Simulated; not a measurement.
# MgB2 (P6/mmm): cost and accuracy of phonon frequencies

Wanted: the same phonon run on MgB2 (P6/mmm) at several levels of theory.

Main program and level: unnamed code; DFT PBEsol, scalar-relativistic, plane waves, PAW, in the first sound run; inputs show where later runs differ.

**What experiment says.**

“Effect of Al doping on the optical phonon spectrum in Mg(1-x)Al(x)B(2)” (2001, arxiv:cond-mat/0106356) reports for MgB2, hexagonal AlB2-type, by micro-Raman, 632.8 nm (undoped polycrystal, direct reaction of elements, 1-2 micron grains): Raman mode (E2g in-plane boron stretching (nu2), damped harmonic oscillator fit) 605 ± 10 cm⁻¹ [Peak frequency from a damped harmonic oscillator fit after modelling a large background …].

### Step 1. The structure

It takes space group P6/mmm (No. 191, hexagonal). Conventional cell: a = 3.085 Å, b = 3.085 Å, c = 3.523 Å, α = 90.00°, β = 90.00°, γ = 120.00°. Nearest to Mg lie 12 B at 2.51 Å. B has 3 B at 1.78 Å and 6 Mg at 2.51 Å nearest. Farther neighbours are not listed.

Coordinates:

```cif
data_structure
_symmetry_space_group_name_H-M 'P 1'
_symmetry_Int_Tables_number 1
_cell_length_a 3.0850
_cell_length_b 3.0850
_cell_length_c 3.5230
_cell_angle_alpha 90.000
_cell_angle_beta 90.000
_cell_angle_gamma 120.000
_cell_volume 29.04
loop_
_atom_site_label
_atom_site_type_symbol
_atom_site_fract_x
_atom_site_fract_y
_atom_site_fract_z
_atom_site_occupancy
Mg1 Mg 0.00000 0.00000 0.00000 1
B2 B 0.33333 0.66667 0.50000 1
B3 B 0.66667 0.33333 0.50000 1
```

### Step 2. Bringing the structure to rest

Harmonic phonons are second derivatives at a point where the forces vanish, and they are wanted at zero stress, so atoms and cell are relaxed first.

File input.yaml:

```yaml
crystal:
  lattice:
    - [3.085, 0.0, 0.0]
    - [-1.5425, 2.6716883707, 0.0]
    - [0.0, 0.0, 3.523]
  atoms:
    - { symbol: Mg, position: [0.0, 0.0, 0.0] }
    - { symbol: B, position: [0.3333333333, 0.6666666667, 0.5] }
    - { symbol: B, position: [0.6666666667, 0.3333333333, 0.5] }
kpoints:
  mp_grid: { grid: [15, 15, 12] }
hamiltonian:
  xc: pbesol
scf:
  occupations: { method: gaussian, width: 0.1 }
output:
  forces: true
  stress: true
  eigenvalues: true
  write_density: true
  write_potential: true
  elf: true
  volumetric_format: npy
relax:
  adjacent_minimum: "off"
  f_tol: 0.005
  max_steps: 80
  cell: { stress_tol: 0.05 }
```

Launch:

```sh
$ dft run input.yaml --threads 4 --pin off --max-ram 16384MiB --backend cpu --events-out ev --progress --plain --runs-dir out
```

Numbers of over 12 decimals in the logs are rounded to 6 here.

The program printed:

```text
Engine: dft, aarch64-unknown-linux-gnu
Pseudopotentials: kind: paw
Pseudopotential: Mg, paw, valence charge 10, recommended cutoff 420 eV (normal), Mg.paw
Pseudopotential: B, paw, valence charge 3, recommended cutoff 420 eV (normal), B.paw
Functional definition: PBEsol
  exchange = pbesol_x
  correlation = pbesol_c
Crystal: 3 atoms, lattice volume = 29.037 Å³
Basis set: ecut = 420 eV, 563 PW (Γ), exchange–correlation on 48×48×48 points (8 copies of the dense FFT grid, shifted against one another)
Bands: 12, of which v1, the nominal top of the filled ones, is band 8 counted from 1 (7 counted from 0)
Symmetry: 24 space group operations
Space group: P6/mmm (ITA 191), of the structure as read, at distance tolerance 3.1e-5 Å
k-points: 189 of 2700
Non-local potential: Mg, projectors of the file, l = 0: 3, l = 1: 2, l = 2: 1
Non-local potential: B, projectors of the file, l = 0: 2, l = 1: 2, l = 2: 1
PAW form: soft (Blöchl's): semilocal exchange-correlation on the pseudo side does not see the compensation charge
PAW frozen core: Mg, regenerated for the run's functional, and the local potential with it (the file was generated under x = pbe(κ = 0.804, μ = 0.219515), c = pbe(β = 0.066725))
PAW frozen core: B, regenerated for the run's functional, and the local potential with it (the file was generated under x = pbe(κ = 0.804, μ = 0.219515), c = pbe(β = 0.066725))
PAW one-centre angular grid: Mg, 110 points (default); XC on 64 Gauss nodes
PAW one-centre angular grid: B, 110 points (default); XC on 64 Gauss nodes
Initial density: superposition of atomic densities (neutral atoms: chi_scale 0, normalization atom), corrected by the library's trained network
Initial wavefunctions: pseudopotential atomic-orbital guess
Functional: x = pbesol(κ = 0.804, μ = 0.123457), c = pbesol(β = 0.046)
SCF iter   1: F=—  HF=-2217.786593 eV  |F-HF|=—  |Δ(HF+E_count)|=         —  Δρ=3.94e-3  dr2=6.02e-3  ethr=1.77e-3  ⟨swp⟩=5.0  Hψ=11982  notcnv=0
preconditioner: auto → none  [metal: Δε(μ)=0.020 eV  Ē_g=11.102 eV  σ=0.100 eV  W_gap=0.11  n_scr=8 (ndim 8)  ℏωp=19.5 eV  f_vac=0.000  D(μ)=0.90/eV (n_scr^D=8)  sad-step TF]
SCF iter   2: F=—  HF=-2217.785687 eV  |F-HF|=—  |Δ(HF+E_count)|=   9.06e-4  Δρ=2.24e-3  dr2=2.13e-3  ethr=3.76e-5  ⟨swp⟩=1.7  Hψ=4089  notcnv=0
SCF iter   3: F=—  HF=-2217.785023 eV  |F-HF|=—  |Δ(HF+E_count)|=   6.64e-4  Δρ=3.42e-4  dr2=3.09e-5  ethr=1.33e-5  ⟨swp⟩=2.5  Hψ=3295  notcnv=0
SCF iter   4: F=—  HF=-2217.785028 eV  |F-HF|=—  |Δ(HF+E_count)|=   5.22e-6  Δρ=8.44e-5  dr2=2.07e-6  ethr=1.93e-7  ⟨swp⟩=2.0  Hψ=3628  notcnv=0
SCF iter   5: F=—  HF=-2217.785027 eV  |F-HF|=—  |Δ(HF+E_count)|=   9.55e-7  Δρ=1.43e-5  dr2=1.16e-7  ethr=1.29e-8  ⟨swp⟩=2.6  Hψ=3901  notcnv=0
SCF iter   6: F=-2217.785027 eV  HF=-2217.785027 eV  |F-HF|=2.70e-9  |Δ(HF+E_count)|=   3.21e-8  Δρ=3.80e-6  dr2=2.07e-9  ethr=6.25e-10  ⟨swp⟩=7.7  Hψ=11760  notcnv=0
SCF 1 converged in 6 iterations: F = -2217.785027 eV  dr2 = 2.07e-9
  greatest PAW one-centre occupation: 1.000 electrons in one spin orbital (limit 2), on the Mg atom at site 0 (counted from 0), in its partial waves of l = 0
relax step   1: F+E_penalty+E_count = -2217.78502732 eV  Δ(F+E_penalty+E_count) = +0.000e0 eV  max|allowed force component| = 1.974e-16 eV/Å  Δτ_max = 0.0000 Å  P = -3.152 GPa  Ω = 29.037 Å³  (6 SCF iters, dr2 threshold 1.00e-7 eV, accepted)
Crystal: 3 atoms, lattice volume = 28.646 Å³
Initial density: handed on by an earlier stage of this run
Initial wavefunctions: those handed on with the density
iter 1 solved again at ethr=1.15e-5 eV; its pass at ethr=3.10e-3 eV (dr2=1.84e-3 eV) is discarded
SCF iter   1: F=—  HF=-2217.791461 eV  |F-HF|=—  |Δ(HF+E_count)|=         —  Δρ=1.87e-3  dr2=1.83e-3  ethr=1.15e-5  ⟨swp⟩=2.0  Hψ=13572  notcnv=0
preconditioner: auto → none  [metal: Δε(μ)=0.018 eV  Ē_g=11.236 eV  σ=0.100 eV  W_gap=0.10  n_scr=8 (ndim 8)  ℏωp=19.6 eV  f_vac=0.000  D(μ)=0.83/eV (n_scr^D=2)]
SCF iter   2: F=—  HF=-2217.790828 eV  |F-HF|=—  |Δ(HF+E_count)|=   6.33e-4  Δρ=2.62e-4  dr2=2.99e-5  ethr=1.14e-5  ⟨swp⟩=2.0  Hψ=2848  notcnv=0
SCF iter   3: F=—  HF=-2217.790834 eV  |F-HF|=—  |Δ(HF+E_count)|=   5.81e-6  Δρ=1.16e-4  dr2=2.76e-6  ethr=1.87e-7  ⟨swp⟩=2.2  Hψ=2966  notcnv=0
SCF iter   4: F=-2217.790832 eV  HF=-2217.790832 eV  |F-HF|=2.38e-8  |Δ(HF+E_count)|=   1.10e-6  Δρ=1.55e-5  dr2=3.29e-8  ethr=1.87e-9  ⟨swp⟩=9.5  Hψ=16345  notcnv=0
SCF 2 converged in 4 iterations: F = -2217.790832 eV  dr2 = 3.29e-8
  Residual-converged pass: ⟨swp⟩=1.0  Hψ=3025  notcnv=0  max |occ|·‖R‖ = 7.0e-9 eV (tolerance 1.0e-8 eV)  dr2=3.29e-8  dr2_onsite=8.70e-8  max |Δocc| = 5.7e-11
relax step   2: F+E_penalty+E_count = -2217.79083244 eV  Δ(F+E_penalty+E_count) = -5.805e-3 eV  max|allowed force component| = 1.480e-16 eV/Å  Δτ_max = 0.0000 Å  P = -1.069 GPa  Ω = 28.646 Å³  energy of the carried Pulay correction = +4.116e-4 eV  (4 SCF iters, dr2 threshold 3.00e-7 eV, accepted)
Crystal: 3 atoms, lattice volume = 28.449 Å³
iter 1 solved again at ethr=3.06e-6 eV; its pass at ethr=3.10e-3 eV (dr2=4.89e-4 eV) is discarded
SCF iter   1: F=—  HF=-2217.791865 eV  |F-HF|=—  |Δ(HF+E_count)|=         —  Δρ=9.72e-4  dr2=4.86e-4  ethr=3.06e-6  ⟨swp⟩=2.0  Hψ=13327  notcnv=0
preconditioner: auto → none  [metal: Δε(μ)=0.020 eV  Ē_g=11.283 eV  σ=0.100 eV  W_gap=0.11  n_scr=8 (ndim 8)  ℏωp=19.7 eV  f_vac=0.000  D(μ)=0.81/eV (n_scr^D=2)]
SCF iter   2: F=—  HF=-2217.791697 eV  |F-HF|=—  |Δ(HF+E_count)|=   1.68e-4  Δρ=1.40e-4  dr2=8.02e-6  ethr=3.04e-6  ⟨swp⟩=2.0  Hψ=2848  notcnv=0
SCF iter   3: F=—  HF=-2217.791710 eV  |F-HF|=—  |Δ(HF+E_count)|=   1.29e-5  Δρ=6.32e-5  dr2=7.83e-7  ethr=1.87e-9  ⟨swp⟩=10.1  Hψ=18101  notcnv=0
SCF iter   4: F=-2217.791710 eV  HF=-2217.791710 eV  |F-HF|=2.96e-9  |Δ(HF+E_count)|=   2.89e-7  Δρ=8.89e-6  dr2=1.07e-8  ethr=1.87e-9  ⟨swp⟩=8.6  Hψ=14944  notcnv=0
SCF 3 converged in 4 iterations: F = -2217.791710 eV  dr2 = 1.07e-8
relax step   3: F+E_penalty+E_count = -2217.79170987 eV  Δ(F+E_penalty+E_count) = -8.774e-4 eV  max|allowed force component| = 1.018e-16 eV/Å  Δτ_max = 0.0000 Å  P = +0.030 GPa  Ω = 28.449 Å³  energy of the carried Pulay correction = +6.206e-4 eV  (4 SCF iters, dr2 threshold 3.00e-7 eV, accepted)
Initial wavefunctions: pseudopotential atomic-orbital guess (no wavefunctions were taken with the density)
iter 1 solved again at ethr=3.76e-8 eV; its pass at ethr=3.10e-3 eV (dr2=6.02e-6 eV) is discarded
SCF iter   1: F=—  HF=-2217.791110 eV  |F-HF|=—  |Δ(HF+E_count)|=         —  Δρ=4.76e-5  dr2=7.75e-8  ethr=3.76e-8  ⟨swp⟩=3.5  Hψ=18752  notcnv=0
preconditioner: auto → none  [metal: Δε(μ)=0.010 eV  Ē_g=11.275 eV  σ=0.100 eV  W_gap=0.06  n_scr=8 (ndim 8)  ℏωp=19.7 eV  f_vac=0.000  D(μ)=0.82/eV (n_scr^D=2)]
SCF iter   2: F=—  HF=-2217.791126 eV  |F-HF|=—  |Δ(HF+E_count)|=   1.66e-5  Δρ=2.40e-5  dr2=1.95e-8  ethr=4.84e-10  ⟨swp⟩=2.4  Hψ=3599  notcnv=0
SCF iter   3: F=—  HF=-2217.791126 eV  |F-HF|=—  |Δ(HF+E_count)|=   4.66e-8  Δρ=2.11e-6  dr2=1.68e-9  ethr=1.22e-10  ⟨swp⟩=2.3  Hψ=3018  notcnv=0
SCF iter   4: F=-2217.791126 eV  HF=-2217.791126 eV  |F-HF|=5.00e-12  |Δ(HF+E_count)|=  4.39e-10  Δρ=3.16e-7  dr2=8.17e-12  ethr=1.00e-12  ⟨swp⟩=4.7  Hψ=10573  notcnv=0
SCF 4 converged in 4 iterations: F = -2217.791126 eV  dr2 = 8.17e-12
relax step   4: F+E_penalty+E_count = -2217.79112639 eV  Δ(F+E_penalty+E_count) = +5.835e-4 eV  max|allowed force component| = 9.252e-17 eV/Å  Δτ_max = 0.0000 Å  P = +0.007 GPa  Ω = 28.449 Å³  stress off target by 1.32e-2 GPa  SCF on the basis re-selected at this cell (its energy is not comparable with the rows above)  (4 SCF iters)
basis re-selected at this cell: Δ(F+E_penalty+E_count) = +5.835e-4 eV, ΔP = -0.023 GPa vs the last step (what re-selecting the basis moved, of the pressure what is left beyond the Pulay correction that the steps carried, after the strain that the cell walked since its last selection, with what the two solves' SCF thresholds leave and, on support functions, any second-order correction that the steps lacked; it is no m [...]
SCF converged after 4 iterations
Free energy (F): -2217.791126 eV
Harris-Foulkes:  -2217.791126 eV  (|F-HF|=5.00e-12)
Internal energy: -2217.787036 eV  (E = F + TS)
E sigma→0 (E₀):  -2217.789081 eV
Entropy (-TS):   -0.004090 eV (-1.363 meV/atom)
Fermi energy:    9.385657 eV
--- Per-component energies (eV) ---
  E_band       = -288.810583
  E_kinetic    = 174.573897
  E_local      = -1512.002844  (includes V_loc(G=0)·N_el)
  E_nonlocal   = 118.787077
  E_hartree    = 537.825197
  E_xc         = -93.894860
  E_vxc        = -115.068989  (∫ρ·V_xc dr)
  E_paw        = -431.443902  (= ΣΔE_a)
  E_vpaw       = -30.750116  (= ΣTr[D̂ρ^β])
  E_aug_tail   = -0.000012  (compensation charges beyond the density's cutoff)
  E_ewald      = -1011.719873
  E_core_change = 0.088284  (= ΣΔE_core)
  E_smearing   = -0.004090  (= −TS)
  E_closure    = -0.000000  (closes the sum)
  Σ components = -2217.791126   (vs F -2217.791126, Δ=0.00e0)
--- Forces (eV/Å), atoms counted from 1 ---
  atom   1  Mg    -0.00000000     0.00000000     0.00000000
  atom   2  B      0.00000000     0.00000000     0.00000000
  atom   3  B      0.00000000    -0.00000000     0.00000000
  max |Σ_I F_I| component: 3.70e-17 eV/Å
--- Stress (GPa, compression-positive) ---
        0.013153      -0.000000       0.000000
       -0.000000       0.013153       0.000000
        0.000000       0.000000      -0.004608
  P = ⅓ Tr σ = 0.0072 GPa (0.072 kbar)
--- Band table (eV; the first three rows and the last of 189) ---
  k-point 0: bands = [... 4 lower, -3.1324, 6.3978, 9.7927, 9.7927, 11.0266, 15.7785, 15.7785, 17.7510]
  k-point 1: bands = [... 4 lower, -3.0709, 5.9065, 9.8166, 9.8166, 11.6596, 15.7985, 15.7985, 17.7312]
  k-point 2: bands = [... 4 lower, -2.8913, 4.8817, 9.8824, 9.8824, 13.1077, 15.8539, 15.8539, 17.6782]
  k-point 188: bands = [... 4 lower, 3.0265, 3.0265, 4.1184, 7.3487, 7.3487, 13.0034, 21.1329, 21.5271]
--- Relaxed structure (3 steps of the walk, 3 accepted, 1 SCFs on fresh bases) ---
  F+E_penalty+E_count = -2217.79112639 eV   max|allowed force component| = 9.252e-17 eV/Å   (the final SCF, on the basis selected at the relaxed cell)
  cell:  # Å, volume = 28.4495 Å³
    - [3.061691, 0.0, 0.0]
    - [-1.530846, 2.651502, 0.0]
    - [0.0, 0.0, 3.504456]
  atoms:
    - { symbol: Mg, position: [0, 0, 0.0] }
    - { symbol: B, position: [0.333333, 0.666667, 0.500000] }
    - { symbol: B, position: [0.666667, 0.333333, 0.500000] }
```

The job ended after 5 s (4 threads of Arm Neoverse V1, shared host; peak memory 0.37 GiB; 18 s of CPU time).

The steps of the relaxation:

```
step  energy less that of the first step (eV)  largest force component (eV/Å)  pressure (GPa)  volume (Å³)
   1                                   0.0000                          0.0000           -3.15        29.04
   2                                  -0.0058                          0.0000           -1.07        28.65
   3                                  -0.0067                          0.0000            0.03        28.45
  4*                                  -0.0061                          0.0000            0.01        28.45
```

Relaxation steps marked * repeat the geometry before them on a plane-wave basis chosen anew for their cell, so energy and pressure can jump there.

Forces are held to the 24 operations that the run works with; a distortion that breaks them can't arise in this run.

```
conventional cell, symmetrised  before  after  change
                         a (Å)   3.085  3.062  -0.8 %
                         b (Å)   3.085  3.062  -0.8 %
                         c (Å)   3.523  3.504  -0.5 %
              volume (Å³/atom)    9.68   9.48  -2.0 %
```

The relaxed structure:

```cif
data_structure
_symmetry_space_group_name_H-M 'P 1'
_symmetry_Int_Tables_number 1
_cell_length_a 3.0617
_cell_length_b 3.0617
_cell_length_c 3.5045
_cell_angle_alpha 90.000
_cell_angle_beta 90.000
_cell_angle_gamma 120.000
_cell_volume 28.45
loop_
_atom_site_label
_atom_site_type_symbol
_atom_site_fract_x
_atom_site_fract_y
_atom_site_fract_z
_atom_site_occupancy
Mg1 Mg 0.00000 0.00000 0.00000 1
B2 B 0.33333 0.66667 0.50000 1
B3 B 0.66667 0.33333 0.50000 1
```

This step gave:

| Property | Result |
| --- | --- |
| pressure | 0.007233 GPa |
| volume per atom | 9.483 Å³ |
| gap on the k-mesh | 0 eV |

Valence density in the ab plane at fractional z = 0.500, with atoms of B within 0.2 Å of it. It is the smooth field of the valence electrons, not physical close to the nuclei.

Ten even steps from '_' (0.11 e/Å³) to '@' (0.89 e/Å³):
```
____..::--++##@@@@##++--::..____
__....--++##@@@@@@##++--....____
..::--++##%%%%%%%%##++--::......
::--++####**==**####++--::::..::
==++##%%**::::**%%##++==--------
**##@@%%==::==%%@@##**++++++++++
%%@@@@%%****%%@@@@%%############
@@@@@@%%##%%@@@@@@@@@@%%##%%@@@@
%%############%%@@@@%%****%%@@@@
**++++++++++**##@@%%==::==%%@@##
==--------==++##%%**::::**%%##++
::::..::::--++####**==**####++--
........::--++##%%%%%%%%##++--::
______....--++##@@@@@@##++--....
______..::--++##@@@@##++--::..__
______..::==**%%@@%%**==::..____
```
Columns run along a (3.1 Å), rows up along b (3.1 Å). Atoms in or near the plane, at fractional coordinates: B at (0.33, 0.67), B at (0.67, 0.33).

ELF in the ab plane at fractional z = 0.500, with atoms of B within 0.2 Å of it. It is the smooth field of the valence electrons, not physical close to the nuclei.

Ten even steps from '_' (0.00) to '@' (0.91):
```
__..::==**%%@@@@@@@@%%**==::..__
..::==++####%%%%%%####++==::....
--==++**++==----==++**++==--::::
++**##++--______--++##**++======
##%%##==________==##%%##**++++**
@@@@%%--______--%%@@@@%%##**##%%
@@@@%%--____--%%@@@@@@##++++##@@
@@@@%%==--==%%@@@@@@%%==--==%%@@
@@@@##++++##@@@@@@%%--____--%%@@
@@%%##**##%%@@@@%%--______--%%@@
##**++++**##%%##==________==##%%
++======++**##++--______--++##**
--::::--==++**++==----==++**++==
......::==++####%%%%%%####++==::
____..::==**%%@@@@@@@@%%**==::..
____..--++##@@@@@@@@@@##++--..__
```
Columns run along a (3.1 Å), rows up along b (3.1 Å). Atoms in or near the plane, at fractional coordinates: B at (0.33, 0.67), B at (0.67, 0.33).

Electrostatic potential energy in the ab plane at fractional z = 0.500, with atoms of B within 0.2 Å of it. With pseudopotentials it is smooth inside the atoms' cores, unlike the true potential.

Ten even steps from '_' (-52 eV) to '@' (12 eV):
```
@@@@@@@@@@@@%%####%%@@@@@@@@@@@@
@@@@@@@@%%##++++++##%%@@@@@@@@@@
@@@@@@%%**--::::--**%%@@@@@@@@@@
@@@@%%**::______--**%%@@@@@@@@@@
@@@@##--________--##@@@@@@@@@@@@
@@%%++::______::++%%@@@@%%%%%%@@
%%##++::____::++##%%%%##****##%%
%%##++------++##%%##++------++##
%%%%##****##%%%%##++::____::++##
@@@@%%%%%%@@@@%%++::______::++%%
@@@@@@@@@@@@@@##--________--##@@
@@@@@@@@@@@@%%**--______::**%%@@
@@@@@@@@@@@@%%**--::::--**%%@@@@
@@@@@@@@@@@@%%##++++++##%%@@@@@@
@@@@@@@@@@@@@@%%####%%@@@@@@@@@@
@@@@@@@@@@@@@@%%%%%%@@@@@@@@@@@@
```
Columns run along a (3.1 Å; values clipped at the 3rd and 97th percentile), rows up along b (3.1 Å). Atoms in or near the plane, at fractional coordinates: B at (0.33, 0.67), B at (0.67, 0.33).

In this step the volume went from 9.68 to 9.48 Å³/atom.

### Step 3. Relaxing to small forces for the phonons

Phonons need a cell at rest on their own settings, so the relaxation is repeated with tight tolerances on forces and stress, using the mesh and the filling of the phonon run that follows.

File input.yaml:

```yaml
crystal:
  lattice:
    - [3.0616910665, 0.0, 0.0]
    - [-1.5308455332, 2.6515022421, 0.0]
    - [0.0, 0.0, 3.5044561835]
  atoms:
    - { symbol: Mg, position: [0.0, 0.0, 0.0] }
    - { symbol: B, position: [0.3333333333, 0.6666666667, 0.5] }
    - { symbol: B, position: [0.6666666667, 0.3333333333, 0.5] }
kpoints:
  mp_grid: { grid: [15, 15, 12] }
hamiltonian:
  xc: pbesol
scf:
  occupations: { method: methfessel_paxton, width: 0.2 }
output:
  forces: true
  stress: true
  eigenvalues: true
relax:
  adjacent_minimum: "off"
  f_tol: 0.001
  max_steps: 60
  cell: { stress_tol: 0.01 }
```

The program printed:

```text
[...]
Crystal: 3 atoms, lattice volume = 28.449 Å³
Basis set: ecut = 420 eV, 563 PW (Γ), exchange–correlation on 48×48×48 points (8 copies of the dense FFT grid, shifted against one another)
Bands: 12, of which v1, the nominal top of the filled ones, is band 8 counted from 1 (7 counted from 0)
Symmetry: 24 space group operations
[...]
k-points: 189 of 2700
[...]
--- Relaxed structure (2 steps of the walk, 2 accepted, 1 SCFs on fresh bases) ---
[...]
cell:  # Å, volume = 28.4464 Å³
    - [3.062135, -2.887171732264783e-11, 0.0]
    - [-1.531067, 2.651887, 0.0]
    - [0.0, 0.0, 3.503070]
  atoms:
    - { symbol: Mg, position: [0, 0, 0.0] }
    - { symbol: B, position: [0.333333, 0.666667, 0.5] }
    - { symbol: B, position: [0.666667, 0.333333, 0.5] }
[key lines of the parts left out:]
SCF converged after 5 iterations
Free energy (F): -2217.789608 eV
Fermi energy:    9.384694 eV
P = ⅓ Tr σ = 0.0040 GPa (0.040 kbar)
```

Elapsed: 3.8 s, on 4 threads; peak memory 0.36 GiB; 12 s of CPU time.

Little changed from the start: no atom moved by 0.005 Å and no cell edge by 0.1 %.

This step gave:

```yaml
pressure: 0.003956 GPa
volume_per_atom: 9.482 Å³
```

The forces vanish by symmetry and the pressure is 0.004 GPa, within the tolerances set. The cell now holds 9.48 Å³/atom.

[end of part 1 of 3]

[Logs are printed without paths, hosts, clocks, repeated set-up lines and the standing remarks that a program may print on its own settings, such as how far it seeks lower states.]

[Hosts, paths, dates, database ids (printed as entryN), source tags and the programs' standing remarks are cut or masked in the printed files.]
